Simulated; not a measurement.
## What other settings do to the phonons of EuSe (Fm-3m)

Wanted: the effect of changed and faulty phonon settings on EuSe (Fm-3m).

Method: DFT PBEsol+U, scalar-relativistic, plane waves, PAW.

This is a report of a sequence of runs, with most program output left out.

**1. The starting structure**

Symmetry: Fm-3m, No. 225, cubic system. The conventional cell has a = 6.105 Å, b = 6.105 Å, c = 6.105 Å, α = 90.00°, β = 90.00°, γ = 90.00°. Eu has 6 Se at 3.05 Å nearest. Nearest to Se lie 6 Eu at 3.05 Å. Farther neighbours and most contacts between anions are not listed.

**2. Zone-centre response**

The cell comes from relaxations at this level that are not shown. The zone centre comes first: it holds the modes that light can see, as far as symmetry allows. The response to a homogeneous field gives the Born charges and the dielectric tensor.

input.yaml

```yaml
crystal:
  lattice:
    - [0.0, 3.0526493535, 3.0526493535]
    - [3.0526493535, 0.0, 3.0526493535]
    - [3.0526493535, 3.0526493535, 0.0]
  atoms:
    - { symbol: Eu, position: [0.0, 0.0, 0.0], spin: 7.56 }
    - { symbol: Se, position: [0.5, 0.5, 0.5] }
kpoints:
  mp_grid: { grid: [8, 8, 8] }
hamiltonian:
  xc: pbesol
  hubbard: { sites: [{ species: Eu, l: f, u_eff: 6.0 }] }
scf:
  occupations: { method: gaussian, width: 0.02 }
  convergence: { dr2_threshold: 1.0e-10 }
output:
  eigenvalues: true
  populations: true
magnetization:
  spin_polarized: true
phonons:
  method: dfpt
  dielectric: true
  rigid_motions: translations
```

The run is started by

```bash
dft run input.yaml --threads 4 --pin off --max-ram 14336MiB --backend cpu --events-out ev --progress --plain --runs-dir out
```

Wall time 79 s (4 threads of Arm Neoverse V2, shared host); peak memory 1 GiB; 4.9 min of CPU time.

This step gave:

```
magnetization                                           : 7 μB
absolute magnetization                                  : 7.137 μB
site moments                                            : 6.877, -0.06593 μB
gap on the k-mesh                                       : 0.4679 eV
volume per atom                                         : 28.45 Å³
gap by spin                                             : 0.4679, 1.926 eV
sum-rule residual before enforcement                    : 6.33e-5 eV/Å²
miss of the charge sum rule                             : 9.17e-4 e
estimated error of the dielectric tensor                : 0.02396
estimated error of the Born charges                     : 0.01813 e
point group                                             : m-3m
highest optical mode at the zone centre (no LO-TO term) : 124.4 cm⁻¹
lowest optical zone-centre mode                         : 124.4 cm⁻¹
mean high-frequency dielectric constant                 : 7.444
largest Born charge (third of the trace)                : 2.594 e
mean static dielectric constant                         : 14.68
```

Without the LO-TO term. Patterns of degenerate modes are one choice out of their space. Modes at Γ, with each element's share of the kinetic energy:

| mode | frequency (cm⁻¹) | symmetry | Eu % | Se % |
| --- | --- | --- | --- | --- |
| 1 | 0.0 | acoustic | 66 | 34 |
| 2 | 0.0 | acoustic | 66 | 34 |
| 3 | 0.0 | acoustic | 66 | 34 |
| 4 | 124.4 | T1u | 34 | 66 |
| 5 | 124.4 | T1u | 34 | 66 |
| 6 | 124.4 | T1u | 34 | 66 |

Displacements in mode 6 (124.4 cm⁻¹), the largest set to 1:
```
Eu1  0.00  0.00 -0.52
Se2  0.00  0.00  1.00
```

Before it was imposed, the acoustic sum rule was missed by 6.3e-5 eV/Å² and the charge sum rule by 9.2e-4 e. Small misses are needed for a sound result but don't prove that mesh and cutoff are converged. The lowest optical mode is real, 124 cm⁻¹.

The log warns of the k mesh: “the force constants stand on the 8×8×8 k-mesh, whose period is 11.24 times the interband length at k = (0.0000, -0.5000, -0.5000) (spin ↑), direct gap 1.013 eV, under 14: take them and everything formed from them as unconverged”.

**3. The dispersion**

Stability and thermal properties need the whole zone. Linear response on a 4×4×4 q mesh gives force constants as far as a supercell of that size would, and the tensors from the zone-centre run are typed in so that the long-range dipole term is interpolated apart.

input.yaml, the sections that differ from step 2:

```yaml
phonons:
  method: dfpt
  qmesh: [4, 4, 4]
  temperatures: { t_max: 1000, t_step: 50 }
  qpath:
    path:
      - [[0.0, 0.0, 0.0], [0.5, 0.0, 0.5], [0.625, 0.25, 0.625]]
      - [[0.375, 0.375, 0.75], [0.0, 0.0, 0.0], [0.5, 0.5, 0.5], [0.5, 0.25, 0.75], [0.5, 0.0, 0.5]]
    npoints: 10
  non_analytic_term:
    high_frequency_dielectric_tensor: [[7.4441, 0.0, 0.0], [0.0, 7.4441, 0.0], [0.0, 0.0, 7.4441]]
    born_effective_charges:
      - { species: Eu, tensor: [[2.5944, 0.0, 0.0], [0.0, 2.5944, 0.0], [0.0, 0.0, 2.5944]] }
      - { species: Se, tensor: [[-2.5944, 0.0, 0.0], [0.0, -2.5944, 0.0], [0.0, 0.0, -2.5944]] }
    source: "zone-centre run at this cell"
# crystal, kpoints, hamiltonian, scf, output, magnetization: as in step 2
```

Wall time 6.1 min (4 threads); peak memory 3.6 GiB.

Numbers from this step:

```yaml
lowest_frequency_on_the_path: 0 cm⁻¹
highest_frequency_on_the_path_or_at_a_solved_wavevector: 174.7 cm⁻¹
mean_frequency: 106.2 cm⁻¹
debye_temperature_second_moment: 207 K
logarithmic_mean_frequency: 99.9 cm⁻¹
lowest_mode_on_the_q_mesh_acoustic_modes_at_gamma_apart: 41.93 cm⁻¹
zero_point_energy_per_atom: 19.75 meV
heat_capacity_at_300_k: 24.36 J/(mol atoms K)
vibrational_entropy_at_300_k: 43.60 J/(mol atoms K)
```

Frequencies (cm⁻¹) solved at each irreducible wavevector; negative means imaginary. Frequencies by wavevector, by row:

| q in reciprocal lattice units | star | mode 1 | mode 2 | mode 3 | mode 4 | mode 5 | mode 6 |
| --- | --- | --- | --- | --- | --- | --- | --- |
| 0 0 0 | 1 | 0 | 0 | 0 | 124.4 | 124.4 | 124.4 |
| 0 0 0.25 | 8 | 54.1 | 54.1 | 76.9 | 125.9 | 125.9 | 169.1 |
| 0 0 -0.5 | 4 | 79.4 | 79.4 | 122.5 | 122.5 | 126.6 | 148.6 |
| 0 0.25 0.25 | 6 | 41.9 | 41.9 | 94.1 | 129.2 | 129.2 | 149.4 |
| 0 0.25 -0.5 | 24 | 69.2 | 78.6 | 97.7 | 127 | 134.1 | 145.2 |
| 0 0.25 -0.25 | 12 | 61.5 | 78.9 | 109.3 | 122.7 | 135.8 | 147 |
| 0 -0.5 -0.5 | 3 | 57.9 | 57.9 | 85.8 | 129.7 | 129.7 | 142.2 |
| 0.25 -0.5 -0.25 | 6 | 74.5 | 74.5 | 95.8 | 130.2 | 138.5 | 138.5 |

Symmetry leaves 8 wavevectors to solve. The lowest mode among them, the acoustic zeros apart, lies at q = (0, 0.25, 0.25) and is real, 41.9 cm⁻¹.

**4. Test: finite displacements in a 3×3×3 supercell**

The change under test: finite displacements in a 3×3×3 supercell. Against the base run the input also has no typed dielectric and Born tensors and a cap on SCF iterations.

input.yaml, the sections that differ from step 3:

```yaml
scf:
  occupations: { method: gaussian, width: 0.02 }
  max_iter: 50
output:
  eigenvalues: true
phonons:
  method: fd
  supercell: [3, 3, 3]
  temperatures: { t_max: 1000, t_step: 50 }
  qpath:
    path:
      - [[0.0, 0.0, 0.0], [0.5, 0.0, 0.5], [0.625, 0.25, 0.625]]
      - [[0.375, 0.375, 0.75], [0.0, 0.0, 0.0], [0.5, 0.5, 0.5], [0.5, 0.25, 0.75], [0.5, 0.0, 0.5]]
    npoints: 10
# crystal, kpoints, hamiltonian, magnetization: as in step 3
```

Wall time 0.02 s (4 threads); peak memory 0.031 GiB.

The input was rejected at the start.

The program's message: “Error: 3 input errors — fix all and re-run
  1. invalid value for `phonons.supercell`: axis 0: the count 3 must divide kpoints.mp_grid.grid dimension 8 — the displaced supercells solve the k-mesh fold …”

The fault put into the input: a supercell that doesn't divide the k mesh.

**5. Test: Gaussian smearing 0.3 eV**

The change under test: Gaussian smearing 0.3 eV. Smearing changes how the states near the Fermi level or the gap screen a displacement. Against the base run the input also has a 2×2×2 q mesh and no typed dielectric and Born tensors.

input.yaml: that of step 4 with these lines changed.

```diff
@@ -14,6 +14,7 @@
 scf:
-  occupations: { method: gaussian, width: 0.02 }
-  max_iter: 50
+  occupations: { method: gaussian, width: 0.3 }
+  convergence: { dr2_threshold: 1.0e-10 }
 output:
   eigenvalues: true
+  populations: true
 magnetization:
@@ -21,4 +22,4 @@
 phonons:
-  method: fd
-  supercell: [3, 3, 3]
+  method: dfpt
+  qmesh: [2, 2, 2]
   temperatures: { t_max: 1000, t_step: 50 }
```

Wall time 2.3 min (4 threads); peak memory 1.6 GiB.

Numbers from this step:

```
magnetization                                           : 7.000 μB
absolute magnetization                                  : 7.138 μB
site moments                                            : 6.876, -0.06648 μB
gap on the k-mesh                                       : 0.4682 eV
gap by spin                                             : 0.4682, 1.927 eV
sum-rule residual before enforcement                    : 1.06e-4 eV/Å²
estimated error of the dielectric tensor                : 0.02397
highest frequency on the path or at a solved wavevector : 175 cm⁻¹
mean frequency                                          : 105.9 cm⁻¹
Debye temperature (second moment)                       : 206 K
logarithmic mean frequency                              : 100.2 cm⁻¹
highest optical mode at the zone centre (no LO-TO term) : 124.8 cm⁻¹
lowest optical zone-centre mode                         : 124.8 cm⁻¹
top of the zone-centre spectrum with the field          : 175.0 cm⁻¹
lowest mode on the q mesh (acoustic modes at Γ apart)   : 58.05 cm⁻¹
zero-point energy per atom                              : 19.7 meV
```

Frequencies (cm⁻¹) solved at each irreducible wavevector; negative means imaginary. Frequencies by wavevector, by row:

| q in reciprocal lattice units | star | mode 1 | mode 2 | mode 3 | mode 4 | mode 5 | mode 6 |
| --- | --- | --- | --- | --- | --- | --- | --- |
| 0 0 0 | 1 | 0 | 0 | 0 | 124.8 | 124.8 | 124.8 |
| 0 0 -0.5 | 4 | 79.4 | 79.4 | 122.5 | 122.5 | 126.5 | 148.5 |
| 0 -0.5 -0.5 | 3 | 58 | 58 | 85.8 | 130.2 | 130.2 | 142.2 |

Without the LO-TO term. Patterns of degenerate modes are one choice out of their space. The modes at Γ (shares of kinetic energy by element, %):

| mode | frequency (cm⁻¹) | symmetry | Eu % | Se % |
| --- | --- | --- | --- | --- |
| 1 | 0.0 | acoustic | 66 | 34 |
| 2 | 0.0 | acoustic | 66 | 34 |
| 3 | 0.0 | acoustic | 66 | 34 |
| 4 | 124.8 | T1u | 34 | 66 |
| 5 | 124.8 | T1u | 34 | 66 |
| 6 | 124.8 | T1u | 34 | 66 |

With Gaussian smearing 0.3 eV the modes at Γ move by up to 0.3 cm⁻¹.

**6. What came out**

```
highest optical mode at the zone centre (no LO-TO term), base                     : 124 cm⁻¹
lowest optical zone-centre mode, base                                             : 124 cm⁻¹
highest optical mode at the zone centre (no LO-TO term), Gaussian smearing 0.3 eV : 125 cm⁻¹
lowest optical zone-centre mode, Gaussian smearing 0.3 eV                         : 125 cm⁻¹
```

With finite displacements in a 3×3×3 supercell the run was refused at the start: a supercell that doesn't divide the k mesh. With Gaussian smearing 0.3 eV the modes at Γ move by up to 0.3 cm⁻¹. With the field response the log warns that the k mesh is coarse for the force constants too, so the frequencies may not be converged. The ferromagnetic order comes from parallel starting moments and need not be the ground state. Spin-orbit coupling is left out, which can matter for the heavy elements here. These are harmonic frequencies at zero temperature: anharmonic shifts, linewidths and thermal expansion are left out.

[Logs are printed without paths, hosts, clocks, repeated set-up lines and the standing remarks that a program may print on its own settings, such as how far it seeks lower states.]

[Hosts, paths, dates, database ids (printed as entryN), source tags and the programs' standing remarks are cut or masked in the printed files.]
